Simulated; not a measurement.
# I_Cl (0) in a 54-atom cell of NaCl (Fm-3m), part 2 of 2

Wanted: the geometry of I_Cl at charge 0 in NaCl (Fm-3m), and the states that it brings. We take a cell of 54 host atoms with 1 Cl taken out and 1 I put in.

Plane-wave PAW DFT, PBEsol; relaxation and single points of a defect supercell.

So far: The starting structure; Geometry, PBEsol.

## Step 3: Single point on the relaxed structure

Level of this step: plane-wave PAW DFT, PBEsol; single point of a neutral defect supercell on the structure relaxed with PBEsol; PAW set soft_1.

The relaxed structure is kept and the sampling changed to a 2×2×2 shifted mesh. This run also reports how far each state near the gap is spread.

The sampling is now a 2×2×2 shifted mesh.

q0.point/input.yaml reads:

```yaml
crystal:
  checkpoint: "../q0.relax.run"
  host: checkpoint
basis:
  ecutwfc: 420
  xc_grid: 2
hamiltonian:
  xc: pbesol
  pseudopotentials: { kind: paw, paw: { folder: soft_1 }, xc_functional: pbe }
kpoints:
  mp_grid: { grid: [2, 2, 2], shift: [0.5, 0.5, 0.5] }
scf:
  occupations: { method: fermi_dirac, width: 0.01 }
  max_iter: 80
output:
  forces: true
  eigenvalues: true
  charged_corrections:
    epsilon: 2.56
    static_epsilon: 6.02
    defect_position: [0.5, 0.5, 0.5]
  eigenstates: { localisation: true }
  populations: true
  band_densities: [{ bands: [v1, v1] }, { bands: [c1, c1] }]
  write_density: true
  write_potential: true
  volumetric_format: npy
checkpoint:
  read: "../q0.relax.run"
  write: "../q0.point.run"
  compress: false
  write_wavefunctions: false
  write_every: 100000
```

On the command line:

```sh
dft run input.yaml --threads 4 --pin off --max-ram 7536MiB --backend cpu --events-out ev --progress --plain --runs-dir out
```

Numbers of over 12 decimals in the logs are rounded to 6 here.

Output:

```text
[...]
crystal.checkpoint: the structure is that of <dir>, a `relax` run, at its step 4: its result, under pbesol at a charge of 0 e; 54 atoms read, 0 with a starting moment; crystal.structure_sha256 for this input is
[...]
Crystal: 54 atoms, lattice volume = 1186.628 Å³
Basis set: ecut = 420 eV, 23289 PW (Γ), exchange–correlation on 160×160×160 points (8 copies of the dense FFT grid, shifted against one another)
Bands: 275, of which v1, the nominal top of the filled ones, is band 221 counted from 1 (220 counted from 0)
Symmetry: 1 space group operations
[...]
k-points: 4 of 8 (time reversal used)
[...]
SCF iter   1: F=—  HF=-74957.882571 eV  |F-HF|=—  |Δ(HF+E_count)|=         —  Δρ=3.76e-4  dr2=2.54e-3  ethr=2.83e-7  ⟨swp⟩=8.2  Hψ=8638  notcnv=0  defer=45
eigensolver tolerance schedule calibrated: the retry pair's looser diagonalisation under-reported the residual by θ = 0.51 (0.13/decade); [...]
[...]
SCF iter   2: F=—  HF=-74957.882015 eV  |F-HF|=—  |Δ(HF+E_count)|=   5.56e-4  Δρ=1.58e-4  dr2=4.03e-4  ethr=2.83e-7  ⟨swp⟩=3.5  Hψ=1752  notcnv=0  defer=15
[...]
SCF iter   5: F=-74957.882866 eV  HF=-74957.882866 eV  |F-HF|=2.51e-8  |Δ(HF+E_count)|=   7.72e-7  Δρ=2.84e-6  dr2=5.01e-8  ethr=1.43e-11  ⟨swp⟩=27.0  Hψ=11542  notcnv=0
SCF 1 converged in 5 iterations: F = -74957.882866 eV  dr2 = 5.01e-8
[...]
SCF converged after 5 iterations
Free energy (F): -74957.882866 eV
[...]
Internal energy: -74957.882866 eV  (E = F + TS)
E sigma→0 (E₀):  -74957.882866 eV
Fermi energy:    4.291446 eV
[...]
--- Forces (eV/Å), atoms counted from 1 ---
  atom   1  Na    -0.00201084     0.00068311     0.00071567
  atom   2  Cl    -0.00000810     0.00098688     0.00105365
  [... 25 atoms left out ...]
  atom  28  I      0.00026018     0.00179290     0.00056269
  atom  29  Na     0.00015718    -0.00366575    -0.01777270
  [... 3 atoms left out ...]
  atom  33  Na    -0.00094600    -0.01657364     0.00140082
  [... 1 atom left out ...]
  atom  35  Na     0.01685264     0.00162781    -0.00387479
  [... 4 atoms left out ...]
  atom  40  Cl    -0.00582166     0.00458900    -0.00077980
  [... 3 atoms left out ...]
  atom  44  Cl    -0.00314245    -0.00008059     0.00563612
  atom  45  Na    -0.01701563    -0.00132274     0.00335059
  atom  46  Cl     0.00016963     0.00556794     0.00614318
  atom  47  Na    -0.00234823     0.01645684     0.00120678
  [... 3 atoms left out ...]
  atom  51  Na    -0.00176541     0.00004215     0.01619948
  [... 3 atoms left out ...]
  max |Σ_I F_I| component: 1.06e-6 eV/Å
--- Band table (eV) ---
[...]
[... further k-points left out ...]
--- Löwdin populations: 54 sites ---
  site symbol       q [e]
     0     Na      8.3166
     1     Cl      7.6477
  [... 25 atoms left out ...]
    27      I     17.5301
    28     Na      8.3286
  [... 3 atoms left out ...]
    32     Na      8.3286
  [... 1 atom left out ...]
    34     Na      8.3286
  [... 4 atoms left out ...]
    39     Cl      7.6488
  [... 3 atoms left out ...]
    43     Cl      7.6488
    44     Na      8.3286
    45     Cl      7.6488
    46     Na      8.3286
  [... 3 atoms left out ...]
    50     Na      8.3286
  [... 3 atoms left out ...]
  spilling = 0.002403 (of n_electrons = 442.000000)
--- Band densities, each state counted as filled ---
  window                                       electrons  max residual (eV)  cut levels
  bands: [v1, v1]                               2.000000             3.1e-9           0
  bands: [c1, c1]                               2.000000             4.1e-4           0
```

Wall time 74 s (4 threads of Arm Neoverse V2, shared host); peak memory 5.2 GiB; 4.7 min of CPU time.

The column dr2 measures how far the density is from self-consistency, as an energy; F and HF (Harris–Foulkes) agree once it is small.

Under PBEsol at a 2×2×2 shifted mesh the largest force component on this structure is 0.02 eV/Å.

From eigenstates.tsv, first k-point; energies on the run's zero. The participation number counts the atoms that a state is spread over, of 54; bands count from 0.

| spin | band | energy (eV) | occupation | participation | largest share on | share |
| --- | --- | --- | --- | --- | --- | --- |
| both | 215 | 1.170 | 2.00 | 20.0 | Cl2 | 0.09 |
| both | 216 | 1.258 | 2.00 | 26.4 | Cl52 | 0.05 |
| both | 217 | 1.259 | 2.00 | 26.4 | Cl8 | 0.05 |
| both | 218 | 1.863 | 2.00 | 2.6 | I28 | 0.61 |
| both | 219 | 1.937 | 2.00 | 2.8 | I28 | 0.58 |
| both | 220 | 1.939 | 2.00 | 2.8 | I28 | 0.58 |
| both | 221 | 6.637 | 0.00 | 53.0 | Na27 | 0.02 |
| both | 222 | 7.865 | 0.00 | 53.6 | Cl2 | 0.02 |
| both | 223 | 8.310 | 0.00 | 50.8 | Cl12 | 0.03 |
| both | 224 | 8.310 | 0.00 | 50.8 | Cl24 | 0.03 |
| both | 225 | 8.325 | 0.00 | 51.1 | Cl22 | 0.03 |

Under PBEsol at the first k-point of a 2×2×2 shifted mesh, the highest filled state is spread over 3 of 54 atoms, and the lowest empty one, 4.70 eV above it, is spread over 53 of 54 atoms.

Löwdin populations of the atoms near the centre, and their excess over far atoms of the same element, which can also hold differences between inequivalent host sites (the log counts sites from 0):

| atom | distance from the centre (Å) | electrons | excess |
| --- | --- | --- | --- |
| I28 | 0.01 | 17.530 | - |
| Na51 | 2.96 | 8.329 | 0.014 |
| Na45 | 2.96 | 8.329 | 0.014 |
| Na47 | 2.97 | 8.329 | 0.014 |
| Na33 | 2.97 | 8.329 | 0.014 |
| Na35 | 2.98 | 8.329 | 0.014 |
| Na29 | 2.98 | 8.329 | 0.014 |
| Cl44 | 3.98 | 7.649 | 0.002 |

Smooth density of the highest filled band in the ac plane at fractional y = 0.500, through the centre, with atoms of Cl and I within 0.45 Å of it.

Ten even steps from '0' (-0.01 Å⁻³) to '9' (0.23 Å⁻³), each cell a mean:
```
000000000000000000000000000000000
000110000000000000000000000000000
001221000000000000000000000000000
000110000000000000000000000000000
000000221000000000000000000000000
000000111000000000000000000000000
000000000000000000000000000000000
000000000000010000000000000000000
000000000001232210000000000000000
000000000001366421000000000000000
000000000001366830000000000000000
000000000000133672111000000000000
000000000000011019753100000000000
000000000000000014675200000000000
000000000000000012454210000000000
000000000000000000111100000000000
000000000000000000000000000000000
000000000000000000000000000000000
000000000000000000000000022100000
000000000000000000000000011100000
000000000000000000000000000012100
000000000000000000000000000012100
000000000000000000000000000000000
000000000000000000000000000000000
```
Columns run along a (11.9 Å), rows up along c (11.9 Å). Atoms in or near the plane, at fractional coordinates: Cl at (0.17, 0.17), Cl at (0.16, 0.50), Cl at (0.16, 0.84), Cl at (0.50, 0.17), I at (0.50, 0.50), Cl at (0.50, 0.84), Cl at (0.83, 0.17), Cl at (0.83, 0.50), Cl at (0.83, 0.83).

Smooth density of the lowest empty band in the ac plane at fractional y = 0.500, through the centre, with atoms of Cl and I within 0.45 Å of it.

Values in units of 1e-3 Å⁻³, 13 rows by 16 columns, each cell a mean:
```
0.9 0.6 0.9 1.8 2.4 1.8 0.7 0.7 0.9 1.7 1.8 1.0 0.8 1.1 1.8 1.8
1.0 3.1 6.4 1.8 1.6 1.8 0.9 6.0 4.1 0.9 1.8 0.7 4.6 5.0 1.3 1.8
2.0 1.1 3.7 4.5 0.6 1.5 1.0 2.3 5.4 1.7 1.5 1.7 1.7 5.7 4.1 0.9
2.2 2.3 1.2 0.7 0.4 1.0 1.2 0.8 0.6 0.6 1.5 2.4 1.9 1.0 0.8 1.0
1.5 1.3 1.4 1.5 1.1 0.6 0.4 0.5 0.7 1.2 1.5 1.4 1.3 1.5 1.8 1.8
0.8 2.0 3.3 0.9 1.0 0.6 1.4 2.5 1.3 0.6 1.1 0.5 2.5 2.9 0.9 1.6
1.1 1.9 6.2 4.5 0.5 0.8 0.7 1.6 0.9 1.6 0.6 0.6 2.4 5.9 4.3 0.7
1.7 1.3 1.2 2.0 0.5 1.1 0.9 0.7 1.9 1.6 0.4 1.1 0.9 1.5 1.7 0.6
1.7 1.6 1.7 1.7 1.7 1.6 1.2 0.9 0.6 0.6 0.6 0.9 1.3 1.7 1.7 1.8
1.2 0.9 1.6 1.3 2.3 1.8 0.6 1.3 0.6 1.2 1.2 0.5 1.0 1.0 1.7 2.4
1.5 2.3 6.9 3.9 1.1 1.8 0.9 5.8 4.3 0.9 1.6 0.9 3.4 5.3 2.2 1.5
1.9 1.2 2.7 4.6 0.6 1.7 1.3 1.8 5.3 1.5 1.4 2.1 1.1 4.0 4.1 0.6
1.5 1.9 1.6 1.1 1.2 1.7 1.8 1.3 0.8 0.8 1.5 2.2 2.2 1.4 0.8 0.9
```
Columns run along a (11.9 Å), rows up along c (11.9 Å). Atoms in or near the plane, at fractional coordinates: Cl at (0.17, 0.17), Cl at (0.16, 0.50), Cl at (0.16, 0.84), Cl at (0.50, 0.17), I at (0.50, 0.50), Cl at (0.50, 0.84), Cl at (0.83, 0.17), Cl at (0.83, 0.50), Cl at (0.83, 0.83).

Electrostatic potential energy in the ac plane at fractional y = 0.500, through the centre, with atoms of Cl and I within 0.45 Å of it. With pseudopotentials it is smooth inside the atoms' cores, unlike the true potential.

Ten even steps from '0' (-37 eV) to '9' (8 eV), each cell a mean:
```
999999999999999999999999999999999
999878999999998789999999988899999
998311589999984114899999841158999
998400048999994000389999840003899
999830016999998300169999983001699
999996457999999964479999999644799
999999999999999999999999999999999
999999999999999999999999999999999
999999999999999999999999999999999
999888999999975468999999988899999
998312589999850122699999841148999
998300048999961495169999940003899
999830016999995156228999984001699
999986447999999631138999999644799
999999999999999998789999999999999
999999999999999999999999999999999
999999999999999999999999999999999
999888999999998899999999988999999
998411589999984125899999841258999
998400038999984000489999940003899
999830016999998300169999983001699
999996447999999863479999998634799
999999999999999999999999999999999
999999999999999999999999999999999
```
Columns run along a (11.9 Å; values clipped at the 3rd and 97th percentile), rows up along c (11.9 Å). Atoms in or near the plane, at fractional coordinates: Cl at (0.17, 0.17), Cl at (0.16, 0.50), Cl at (0.16, 0.84), Cl at (0.50, 0.17), I at (0.50, 0.50), Cl at (0.50, 0.84), Cl at (0.83, 0.17), Cl at (0.83, 0.50), Cl at (0.83, 0.83).

From the caveats of place-levels on the PBEsol run of this state at a 2×2×2 shifted mesh, each cut to its opening words:

- charge 0: its alignment with the host at atomic sites is doubtful: the cell is too small to show whether the defect's potential has decayed: take a larger one

## Step 4: Summary of results

```json
{
 "charge": "0",
 "total moment": "none, the run has no spin polarisation",
 "energy gained in the first finished relaxation of this state as set up": "0.61 eV, from the randomly displaced start",
 "largest displacement from the ideal sites": "0.17 Å",
 "neighbours of I28": "Na 2.97, Na 2.97, Na 2.97, Na 2.97, Na 2.97, Na 2.97 Å",
 "move of I28 off its site": "0.00 Å",
 "highest filled state at the first k-point": "spread over 3 of 54 atoms",
 "lowest empty state at the first k-point": "4.70 eV above it, spread over 53 of 54 atoms"
}
```

At charge 0 the cell relaxes by 0.61 eV from its start (a figure that depends in part on that start) in its first finished relaxation; after the last one (PBEsol) atoms stand up to 0.17 Å from the ideal sites; at the first k-point the highest filled state is spread over 3 of 54 atoms and the lowest empty one lies 4.70 eV above it. place-levels (PBEsol) holds charge 0 at 0 μB, and puts (+1/0) at 0.06 eV and (0/−1) at 5.06 eV (with band filling) above the valence top, with a gap of 5.01 eV. The energy fell by 0.607 eV from the randomly displaced start; against the sites as typed, Na33 ends farthest off, by 0.17 Å, once the mean shift is taken out. Keep in mind: PBEsol makes the gap too small and tends to spread out bound carriers; spin–orbit coupling, which can matter with heavy atoms, is left out.

[Logs are printed without paths, hosts, clocks, repeated set-up lines and the standing remarks that a program may print on its own settings, such as how far it seeks lower states.]

[Hosts, paths, dates, database ids (printed as entryN), source tags and the programs' standing remarks are cut or masked in the printed files.]

[A defect's name tells the site on which it was built; relaxed atoms can leave that site.]

[For some hosts the program warned that the k-mesh of the response run may be too coarse for force constants and the static dielectric constant; such warnings are not shown here.]
